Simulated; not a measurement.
# Collinear magnetic orders of EuIn2Au

Does EuIn2Au prefer parallel or opposed moments?

Program: an electronic-structure code. Level of theory: PBE with U = 4.8 eV on Eu f; plane-wave spin-polarised DFT, collinear, default PAW files, self-consistent single point. Results are calculated unless marked as measured.

### 1. Set-up

It takes space group Cmcm (No. 63, orthorhombic). The conventional cell has a = 4.681 Å, b = 11.055 Å, c = 7.535 Å, α = 90.00°, β = 90.00°, γ = 90.00°. Eu has 3 Au at 3.17 to 3.32 Å and 6 In at 3.33 to 3.51 Å nearest. In has 3 Au at 2.84 to 2.89 Å and 4 In at 2.98 to 3.52 Å and 3 Eu at 3.33 to 3.51 Å nearest. Nearest to Au lie 6 In at 2.84 to 2.89 Å and 3 Eu at 3.17 to 3.32 Å. Farther neighbours are not listed.

As a file:

```cif
data_structure
_symmetry_space_group_name_H-M 'P 1'
_symmetry_Int_Tables_number 1
_cell_length_a 6.0026
_cell_length_b 6.0026
_cell_length_c 7.5350
_cell_angle_alpha 90.000
_cell_angle_beta 90.000
_cell_angle_gamma 134.102
_cell_volume 194.96
loop_
_atom_site_label
_atom_site_type_symbol
_atom_site_fract_x
_atom_site_fract_y
_atom_site_fract_z
_atom_site_occupancy
Eu1 Eu 0.92407 0.07593 0.25000 1
Eu2 Eu 0.07593 0.92407 0.75000 1
In3 In 0.63636 0.36364 0.05237 1
In4 In 0.36364 0.63636 0.55237 1
In5 In 0.36364 0.63636 0.94763 1
In6 In 0.63636 0.36364 0.44763 1
Au7 Au 0.21054 0.78946 0.25000 1
Au8 Au 0.78946 0.21054 0.75000 1
```

### 2. Start 1: ferro ++

The density is converged from the given moments; the state reached depends on that start.

All moments start parallel, the simplest order.

input.yaml

```yaml
crystal:
  lattice:
    - [2.3405, -5.5275, 0.0]
    - [2.3405, 5.5275, 0.0]
    - [0.0, 0.0, 7.535]
  atoms:
    - { symbol: Eu, position: [0.92407, 0.07593, 0.25], spin: 7.0 }
    - { symbol: Eu, position: [0.07593, 0.92407, 0.75], spin: 7.0 }
    - { symbol: In, position: [0.63636, 0.36364, 0.05237] }
    - { symbol: In, position: [0.36364, 0.63636, 0.55237] }
    - { symbol: In, position: [0.36364, 0.63636, 0.94763] }
    - { symbol: In, position: [0.63636, 0.36364, 0.44763] }
    - { symbol: Au, position: [0.21054, 0.78946, 0.25] }
    - { symbol: Au, position: [0.78946, 0.21054, 0.75] }
magnetization:
  spin_polarized: true
kpoints:
  mp_grid: { grid: [10, 10, 6] }
hamiltonian:
  xc: pbe
  hubbard:
    sites: [{ species: Eu, l: f, u_eff: 4.8 }]
    projectors: ortho-atomic
scf:
  occupations: { method: fermi_dirac, width: 0.1 }
  lower_state_search: "off"
checkpoint:
  write: ground.run
  compress: false
  write_wavefunctions: false
  write_every: 100000
```

Started as:

```
> dft run input.yaml --threads 4 --pin off --max-ram 8192MiB --backend cpu --events-out ev --progress --plain --runs-dir out
```

Numbers of over 12 decimals in the logs are rounded to 6 here.

Log:

```text
Engine: dft, x86_64-unknown-linux-gnu
Pseudopotentials: kind: paw
Pseudopotential: Eu, paw, valence charge 17, recommended cutoff 420 eV (normal), Eu.paw
Pseudopotential: In, paw, valence charge 13, recommended cutoff 420 eV (normal), In.paw
Pseudopotential: Au, paw, valence charge 19, recommended cutoff 420 eV (normal), Au.paw
Functional definition: PBE
  parameter kappa = 0.804
  parameter beta = 0.066725
  exchange = pbe_x(kappa = kappa, mu = beta*pi^2/3)
  correlation = pbe_c(beta = beta)
Crystal: 8 atoms, lattice volume = 194.962 Å³
Basis set: ecut = 420 eV, 3785 PW (Γ)
Bands: 83, of which v1, the nominal top of the filled ones, is band 62 counted from 1 (61 counted from 0)
Symmetry: 8 space group operations
Space group: Cmcm (ITA 63), of the structure as read, at distance tolerance 5.8e-5 Å
Magnetic group: BNS 63.457 (UNI 555), of the structure as read, at distance tolerance 5.8e-5 Å
k-points: 124 of 600
Non-local potential: Eu, projectors of the file, l = 0: 3, l = 1: 2, l = 2: 2, l = 3: 3
Non-local potential: In, projectors of the file, l = 0: 2, l = 1: 2, l = 2: 2, l = 3: 2
Non-local potential: Au, projectors of the file, l = 0: 3, l = 1: 2, l = 2: 2, l = 3: 1
PAW form: soft (Blöchl's): semilocal exchange-correlation on the pseudo side does not see the compensation charge
PAW one-centre angular grid: Eu, 590 points (default); XC on 64 Gauss nodes
PAW one-centre angular grid: In, 590 points (default); XC on 64 Gauss nodes
PAW one-centre angular grid: Au, 590 points (default); XC on 64 Gauss nodes
Initial density: superposition of atomic densities (chi_scale 0.1, normalization cell, long waves kept (reshape's long-wave potential 0.02 eV rms))
Starting moments: Σ|m| = 14 μB on 2 of 8 sites
Initial wavefunctions: pseudopotential atomic-orbital guess
Functional: x = pbe(κ = 0.804, μ = 0.219515), c = pbe(β = 0.066725)
SCF iter   1: F=—  HF=-66237.209032 eV  |F-HF|=—  |Δ(HF+E_count)|=         —  Δρ=2.30e-1 (↑2.30e-1 ↓1.67e-1)  dr2=1.09e2  dr2_m=6.01e1  M=15.264 μB ∫|m|=16.171 μB  β_m=1.00  ethr=3.10e-3  ⟨swp⟩=6.3  Hψ=72549  notcnv=0  defer=4
preconditioner: auto → Kerker (q_TF=auto, 2.530 Å⁻¹)  [metal: Δε(μ)=0.012 eV  Ē_g=12.249 eV  σ=0.100 eV  W_gap=0.03  n_scr=54 (ndim 8)  ℏωp=27.1 eV  f_vac=0.000  D(μ)=4.28/eV (n_scr^D=22)]
spin=Collinear: Kerker preconditioning applied to the charge; magnetization (m = ρ↑ − ρ↓) channel mixes plain (no charge-response kernel on spin).
SCF iter   2: F=—  HF=-66213.051071 eV  |F-HF|=—  |Δ(HF+E_count)|=    2.42e1  Δρ=4.99e-2 (↑4.99e-2 ↓2.78e-2)  dr2=1.09e1  dr2_m=1.68e0  M=14.675 μB ∫|m|=15.104 μB  β_m=1.00  ethr=3.10e-3  ⟨swp⟩=4.0  Hψ=56997  notcnv=0  defer=374
SCF iter   3: F=—  HF=-66215.452157 eV  |F-HF|=—  |Δ(HF+E_count)|=    2.40e0  Δρ=1.87e-2 (↑1.87e-2 ↓9.80e-3)  dr2=2.36e0  dr2_m=1.06e-1  M=14.514 μB ∫|m|=14.776 μB  β_m=1.00  ethr=3.10e-3  ⟨swp⟩=3.4  Hψ=34850  notcnv=0  defer=1864
SCF iter   4: F=—  HF=-66220.874897 eV  |F-HF|=—  |Δ(HF+E_count)|=    5.42e0  Δρ=2.01e-2 (↑2.01e-2 ↓9.17e-3)  dr2=1.41e0  dr2_m=1.43e-1  M=14.274 μB ∫|m|=14.447 μB  β_m=0.30  ethr=1.90e-3  ⟨swp⟩=4.5  Hψ=55628  notcnv=0  defer=1764
SCF iter   5: F=—  HF=-66224.242572 eV  |F-HF|=—  |Δ(HF+E_count)|=    3.37e0  Δρ=4.82e-3 (↑4.23e-3 ↓4.82e-3)  dr2=1.97e-1  dr2_m=7.69e-3  M=14.372 μB ∫|m|=14.562 μB  β_m=1.00  ethr=1.14e-3  ⟨swp⟩=3.1  Hψ=39081  notcnv=0  defer=1854
SCF iter   6: F=—  HF=-66225.545872 eV  |F-HF|=—  |Δ(HF+E_count)|=    1.30e0  Δρ=2.39e-3 (↑2.18e-3 ↓2.39e-3)  dr2=3.16e-2  dr2_m=1.45e-3  M=14.321 μB ∫|m|=14.493 μB  β_m=1.00  ethr=1.59e-4  ⟨swp⟩=2.9  Hψ=40938  notcnv=0  defer=1829
SCF iter   7: F=—  HF=-66226.357640 eV  |F-HF|=—  |Δ(HF+E_count)|=   8.12e-1  Δρ=1.92e-3 (↑1.78e-3 ↓1.92e-3)  dr2=4.22e-2  dr2_m=1.10e-3  M=14.313 μB ∫|m|=14.484 μB  β_m=0.30  ethr=2.55e-5  ⟨swp⟩=2.5  Hψ=40786  notcnv=0  defer=1829
Mixer restart at iter 7: flushing history
spin-set hold released at iteration 7 (site moments contracting): the magnetisation degrees of freedom join the quasi-Newton model from the next iteration; the mixer history was flushed
SCF iter   8: F=—  HF=-66226.627513 eV  |F-HF|=—  |Δ(HF+E_count)|=   2.70e-1  Δρ=1.54e-3 (↑1.14e-3 ↓1.54e-3)  dr2=1.88e-2  dr2_m=1.33e-3  M=14.312 μB ∫|m|=14.480 μB  β_m=0.65  ethr=2.55e-5  ⟨swp⟩=2.1  Hψ=27397  notcnv=0  defer=1780
SCF iter   9: F=—  HF=-66226.890969 eV  |F-HF|=—  |Δ(HF+E_count)|=   2.63e-1  Δρ=1.64e-3 (↑1.64e-3 ↓5.54e-4)  dr2=2.09e-3  dr2_m=2.05e-3  M=14.301 μB ∫|m|=14.463 μB  β_m=0.63  ethr=1.52e-5  ⟨swp⟩=2.4  Hψ=35376  notcnv=0  defer=1780
SCF iter  10: F=—  HF=-66226.890485 eV  |F-HF|=—  |Δ(HF+E_count)|=   4.85e-4  Δρ=3.43e-4 (↑2.21e-4 ↓3.43e-4)  dr2=7.45e-4  dr2_m=8.53e-5  M=14.306 μB ∫|m|=14.470 μB  β_m=0.66  ethr=1.69e-6  ⟨swp⟩=2.0  Hψ=36032  notcnv=0  defer=1770
SCF iter  11: F=—  HF=-66226.890610 eV  |F-HF|=—  |Δ(HF+E_count)|=   1.25e-4  Δρ=2.35e-4 (↑2.35e-4 ↓1.50e-4)  dr2=2.00e-4  dr2_m=4.31e-5  M=14.304 μB ∫|m|=14.467 μB  β_m=0.77  ethr=6.01e-7  ⟨swp⟩=2.0  Hψ=29241  notcnv=0  defer=1770
SCF iter  12: F=—  HF=-66226.890624 eV  |F-HF|=—  |Δ(HF+E_count)|=   1.41e-5  Δρ=4.97e-5 (↑4.57e-5 ↓4.97e-5)  dr2=4.01e-5  dr2_m=1.07e-6  M=14.304 μB ∫|m|=14.468 μB  β_m=0.87  ethr=1.61e-7  ⟨swp⟩=2.1  Hψ=28970  notcnv=0  defer=1770
SCF iter  13: F=—  HF=-66226.890634 eV  |F-HF|=—  |Δ(HF+E_count)|=   1.01e-5  Δρ=1.79e-5 (↑1.79e-5 ↓1.72e-5)  dr2=6.56e-6  dr2_m=2.00e-8  M=14.304 μB ∫|m|=14.468 μB  β_m=0.93  ethr=3.23e-8  ⟨swp⟩=2.0  Hψ=23573  notcnv=0  defer=1770
SCF iter  14: F=—  HF=-66226.890633 eV  |F-HF|=—  |Δ(HF+E_count)|=   1.10e-6  Δρ=6.69e-6 (↑6.69e-6 ↓3.42e-6)  dr2=1.42e-7  dr2_m=2.67e-8  M=14.304 μB ∫|m|=14.468 μB  β_m=0.95  ethr=5.29e-9  ⟨swp⟩=2.0  Hψ=32450  notcnv=0  defer=1770
SCF iter  15: F=-66226.890633 eV  HF=-66226.890633 eV  |F-HF|=1.67e-8  |Δ(HF+E_count)|=   2.66e-8  Δρ=1.91e-6 (↑1.91e-6 ↓1.48e-6)  dr2=4.01e-8  dr2_m=5.59e-10  M=14.304 μB ∫|m|=14.468 μB  ethr=8.06e-11  ⟨swp⟩=13.5  Hψ=96149  notcnv=0
SCF 1 converged in 15 iterations: F = -66226.890633 eV  dr2 = 4.01e-8
  greatest PAW one-centre occupation: 1.000 electrons in one spin orbital (limit 2), on the Au atom at site 7 (counted from 0), in its partial waves of l = 0
SCF converged after 15 iterations
Magnetization: 14.3044 μB (69.1522 up, 54.8478 down)
Absolute magnetization: 14.4655 μB (∫|ρ↑−ρ↓|, with the PAW one-centre terms)
Spin contamination: 0.0824 ħ² per cell (⟨S²⟩ above its minimum at these occupations)
Per-site moments (μB) at R_I (Å): [(6.923071, 1.306357), (6.923071, 1.306357), (-0.0043771, 1.170769), (-0.0043771, 1.170769), (-0.0043771, 1.170769), (-0.0043771, 1.170769), (-0.00909753, 1.170769), (-0.00909753, 1.170769)]
Free energy (F): -66226.890633 eV
Harris-Foulkes:  -66226.890633 eV  (|F-HF|=1.67e-8)
Internal energy: -66226.790048 eV  (E = F + TS)
E sigma→0 (E₀):  -66226.840340 eV
Entropy (-TS):   -0.100585 eV (-12.573 meV/atom)
Fermi energy:    13.244827 eV
--- Per-component energies (eV) ---
  E_band       = -609.686321
  E_kinetic    = 2885.382960
  E_local      = -12619.857424  (includes V_loc(G=0)·N_el)
  E_nonlocal   = 2567.531527
  E_hartree    = 5165.691991
  E_xc         = -1676.370393
  E_vxc        = -1359.805155  (∫ρ·V_xc dr)
  E_hubbard    = 0.324558  (on-site DFT+U / exact-exchange correction)
  E_vhub       = -32.708502  (the Hubbard potential's part of the band-sum identity)
  E_paw        = -48809.724010  (= ΣΔE_a)
  E_vpaw       = -2381.619156  (= ΣTr[D̂ρ^β])
  E_aug_tail   = 0.002969  (compensation charges beyond the density's cutoff)
  E_ewald      = -13739.772226
  E_smearing   = -0.100585  (= −TS)
  E_closure    = 0.000000  (closes the sum)
  Σ components = -66226.890633   (vs F -66226.890633, Δ=0.00e0)
Occupation matrices written to <dir>
```

The job ended after 1.8 min (4 threads of Intel Xeon Platinum 8259CL at 2.50GHz (Skylake/Cascade Lake), shared host; peak memory 3.2 GiB).

Site moment by atom:

```csv
atom,site moment (μB)
Eu1,6.92
Eu2,6.92
In3,0.00
In4,0.00
In5,0.00
In6,0.00
Au7,-0.01
Au8,-0.01
```

The run ends ferromagnetic, with moments up to 6.92 μB.

### 3. Order 2, typed as antiferro +−

Opposed moments come next; the k mesh has the same density, so that energies compare.

Edit input.yaml of step 2 so:

```diff
@@ -7,3 +7,3 @@
     - { symbol: Eu, position: [0.92407, 0.07593, 0.25], spin: 7.0 }
-    - { symbol: Eu, position: [0.07593, 0.92407, 0.75], spin: 7.0 }
+    - { symbol: Eu, position: [0.07593, 0.92407, 0.75], spin: -7.0 }
     - { symbol: In, position: [0.63636, 0.36364, 0.05237] }
```

Log:

```text
[...]
Crystal: 8 atoms, lattice volume = 194.962 Å³
Basis set: ecut = 420 eV, 3785 PW (Γ)
Bands: 83, of which v1, the nominal top of the filled ones, is band 62 counted from 1 (61 counted from 0)
Symmetry: 4 space group operations
[...]
k-points: 124 of 600 (time reversal used)
[...]
Starting moments: Σ|m| = 14 μB on 2 of 8 sites
Starting magnetic order: antiferromagnet; an inversion exchanges its spin sublattices: spin-degenerate at every k-point
[...]
SCF iter   1: F=—  HF=-66237.336690 eV  |F-HF|=—  |Δ(HF+E_count)|=         —  Δρ=2.02e-1 (↑2.02e-1 ↓2.02e-1)  dr2=1.11e2  dr2_m=6.02e1  M=-0.000 μB ∫|m|=16.087 μB  β_m=1.00  ethr=3.10e-3  ⟨swp⟩=6.3  Hψ=74674  notcnv=0  defer=15
[...]
SCF iter  15: F=-66226.878138 eV  HF=-66226.878138 eV  |F-HF|=1.82e-8  |Δ(HF+E_count)|=   1.65e-8  Δρ=1.76e-6 (↑1.71e-6 ↓1.76e-6)  dr2=4.28e-8  dr2_m=3.90e-10  M=0.000 μB ∫|m|=14.350 μB  ethr=8.06e-11  ⟨swp⟩=14.9  Hψ=102902  notcnv=0
SCF 1 converged in 15 iterations: F = -66226.878138 eV  dr2 = 4.28e-8
[...]
SCF converged after 15 iterations
Magnetization: 0.0000 μB (62.0000 up, 62.0000 down)
Absolute magnetization: 14.3571 μB (∫|ρ↑−ρ↓|, with the PAW one-centre terms)
[...]
Per-site moments (μB) at R_I (Å): [(6.914581, 1.306357), (-6.914580, 1.306357), (0.000396456, 1.170769), (-0.000396468, 1.170769), (-0.000396468, 1.170769), (0.000396456, 1.170769), (0.00147361, 1.170769), (-0.00147362, 1.170769)]
Free energy (F): -66226.878138 eV
[...]
Internal energy: -66226.777049 eV  (E = F + TS)
E sigma→0 (E₀):  -66226.827593 eV
Entropy (-TS):   -0.101089 eV (-12.636 meV/atom)
Fermi energy:    13.240421 eV
[...]
Occupation matrices written to <dir>
```

Run time: 2.7 min. Hardware: 4 threads; peak memory 3.3 GiB.

Site moment by atom:

```csv
atom,site moment (μB)
Eu1,6.91
Eu2,-6.91
In3,0.00
In4,0.00
In5,0.00
In6,0.00
Au7,0.00
Au8,0.00
```

The run ends antiferromagnetic, with moments up to 6.91 μB, 1.56 meV an atom above the first run in free energy.

### 4. Run 3 (antiferro q=(1/2,1/2,0) +−+−)

Wavevectors q are in fractions of the reciprocal vectors of the first cell as typed.

This order needs a doubled cell of 16 atoms.

input.yaml, the sections that differ from step 3:

```yaml
crystal:
  lattice:
    - [4.681, -11.055, 0.0]
    - [4.681, 0.0, 0.0]
    - [0.0, 0.0, 7.535]
  atoms:
    - { symbol: Eu, position: [0.42407, 0.07593, 0.25], spin: 7.0 }
    - { symbol: Eu, position: [0.92407, 0.07593, 0.25], spin: -7.0 }
    - { symbol: Eu, position: [0.57593, 0.92407, 0.75], spin: 7.0 }
    - { symbol: Eu, position: [0.07593, 0.92407, 0.75], spin: -7.0 }
    - { symbol: In, position: [0.13636, 0.36364, 0.05237] }
    - { symbol: In, position: [0.63636, 0.36364, 0.05237] }
    - { symbol: In, position: [0.86364, 0.63636, 0.55237] }
    - { symbol: In, position: [0.36364, 0.63636, 0.55237] }
    - { symbol: In, position: [0.86364, 0.63636, 0.94763] }
    - { symbol: In, position: [0.36364, 0.63636, 0.94763] }
    - { symbol: In, position: [0.13636, 0.36364, 0.44763] }
    - { symbol: In, position: [0.63636, 0.36364, 0.44763] }
    - { symbol: Au, position: [0.71054, 0.78946, 0.25] }
    - { symbol: Au, position: [0.21054, 0.78946, 0.25] }
    - { symbol: Au, position: [0.28946, 0.21054, 0.75] }
    - { symbol: Au, position: [0.78946, 0.21054, 0.75] }
kpoints:
  mp_grid: { grid: [5, 10, 6] }
# magnetization, hamiltonian, scf, checkpoint: as in step 3
```

Log:

```text
Engine: dft, x86_64-unknown-linux-gnu
Pseudopotentials: kind: paw
Pseudopotential: Eu, paw, valence charge 17, recommended cutoff 420 eV (normal), Eu.paw
Pseudopotential: In, paw, valence charge 13, recommended cutoff 420 eV (normal), In.paw
Pseudopotential: Au, paw, valence charge 19, recommended cutoff 420 eV (normal), Au.paw
Functional definition: PBE
  parameter kappa = 0.804
  parameter beta = 0.066725
  exchange = pbe_x(kappa = kappa, mu = beta*pi^2/3)
  correlation = pbe_c(beta = beta)
Crystal: 16 atoms, lattice volume = 389.925 Å³
[...]
SCF iter  14: F=—  HF=-132453.768867 eV  |F-HF|=—  |Δ(HF+E_count)|=   1.06e-6  Δρ=9.49e-6 (↑9.49e-6 ↓8.10e-6)  dr2=1.72e-6  dr2_m=2.15e-8  M=0.000 μB ∫|m|=28.823 μB  β_m=0.86  ethr=4.45e-9  ⟨swp⟩=2.0  Hψ=35863  notcnv=0  defer=3518
SCF iter  15: F=—  HF=-132453.768867 eV  |F-HF|=—  |Δ(HF+E_count)|=   3.35e-7  Δρ=3.69e-6 (↑2.58e-6 ↓3.69e-6)  dr2=1.46e-7  dr2_m=1.05e-8  M=-0.000 μB ∫|m|=28.823 μB  β_m=0.90  ethr=6.93e-10  ⟨swp⟩=2.0  Hψ=38206  notcnv=0  defer=3518
SCF iter  16: F=—  HF=-132453.768867 eV  |F-HF|=—  |Δ(HF+E_count)|=   1.02e-9  Δρ=3.36e-6 (↑2.96e-6 ↓3.36e-6)  dr2=8.41e-8  dr2_m=1.65e-8  M=0.000 μB ∫|m|=28.823 μB  β_m=0.68  ethr=4.03e-11  ⟨swp⟩=3.5  Hψ=60269  notcnv=0
```

Elapsed: 5 min, on 4 threads; peak memory 6.9 GiB.

Residual by cycle:

cycle, log10 residual and a bar from the least value:
```
        1        2.3 ##############################
        2        1.3 ###########################
        4        0.7 #########################
        5       -0.2 ######################
        6       -1.0 ###################
        8       -1.8 #################
        9       -2.8 ##############
       11       -3.7 ###########
       12       -4.2 #########
       13       -5.0 #######
       15       -6.8 #
       16       -7.1
```

The run was cut off at its time limit.

After 16 cycles the residual stands at 8.4e-8.

### 5. Order 4, typed as antiferro q=(0,0,1/2) +−+−

A self-consistent run from these starting moments shows which magnetic state they lead to.

This order needs a doubled cell of 16 atoms.

input.yaml, the sections that differ from step 4:

```yaml
crystal:
  lattice:
    - [2.3405, -5.5275, 0.0]
    - [2.3405, 5.5275, 0.0]
    - [0.0, 0.0, 15.07]
  atoms:
    - { symbol: Eu, position: [0.92407, 0.07593, 0.125], spin: 7.0 }
    - { symbol: Eu, position: [0.92407, 0.07593, 0.625], spin: -7.0 }
    - { symbol: Eu, position: [0.07593, 0.92407, 0.375], spin: 7.0 }
    - { symbol: Eu, position: [0.07593, 0.92407, 0.875], spin: -7.0 }
    - { symbol: In, position: [0.63636, 0.36364, 0.026185] }
    - { symbol: In, position: [0.63636, 0.36364, 0.526185] }
    - { symbol: In, position: [0.36364, 0.63636, 0.276185] }
    - { symbol: In, position: [0.36364, 0.63636, 0.776185] }
    - { symbol: In, position: [0.36364, 0.63636, 0.473815] }
    - { symbol: In, position: [0.36364, 0.63636, 0.973815] }
    - { symbol: In, position: [0.63636, 0.36364, 0.223815] }
    - { symbol: In, position: [0.63636, 0.36364, 0.723815] }
    - { symbol: Au, position: [0.21054, 0.78946, 0.125] }
    - { symbol: Au, position: [0.21054, 0.78946, 0.625] }
    - { symbol: Au, position: [0.78946, 0.21054, 0.375] }
    - { symbol: Au, position: [0.78946, 0.21054, 0.875] }
kpoints:
  mp_grid: { grid: [10, 10, 3] }
# magnetization, hamiltonian, scf, checkpoint: as in step 4
```

Log:

```text
[...]
Crystal: 16 atoms, lattice volume = 389.925 Å³
Basis set: ecut = 420 eV, 7567 PW (Γ)
Bands: 166, of which v1, the nominal top of the filled ones, is band 124 counted from 1 (123 counted from 0)
Symmetry: 4 space group operations
[...]
k-points: 86 of 300
[...]
Starting moments: Σ|m| = 28 μB on 4 of 16 sites
[...]
Free energy (F): -132453.770171 eV
[...]
Internal energy: -132453.566906 eV  (E = F + TS)
E sigma→0 (E₀):  -132453.668538 eV
Entropy (-TS):   -0.203265 eV (-12.704 meV/atom)
Fermi energy:    13.239917 eV
[...]
Occupation matrices written to <dir>
[key lines of the parts left out:]
SCF converged after 15 iterations
Magnetization: 0.0000 μB (124.0000 up, 124.0000 down)
```

Wall time 3.1 min (4 threads); peak memory 6.7 GiB; 12 min of CPU time.

The run ends antiferromagnetic, with moments up to 6.92 μB, 0.693 meV an atom above the first run in free energy.

(Continued in part 2 of 2.)

[Logs and program files are shortened in this print: banners, set-up blocks, solver, clock and traceback lines can be left out without a mark of their own.]

[Logs are printed without paths, hosts, clocks, repeated set-up lines and the standing remarks that a program may print on its own settings, such as how far it seeks lower states.]

[Hosts, paths, dates, database ids (printed as entryN), source tags and the programs' standing remarks are cut or masked in the printed files.]

[Where a cell is said to come from a database of computed structures, the database is the Materials Project.]
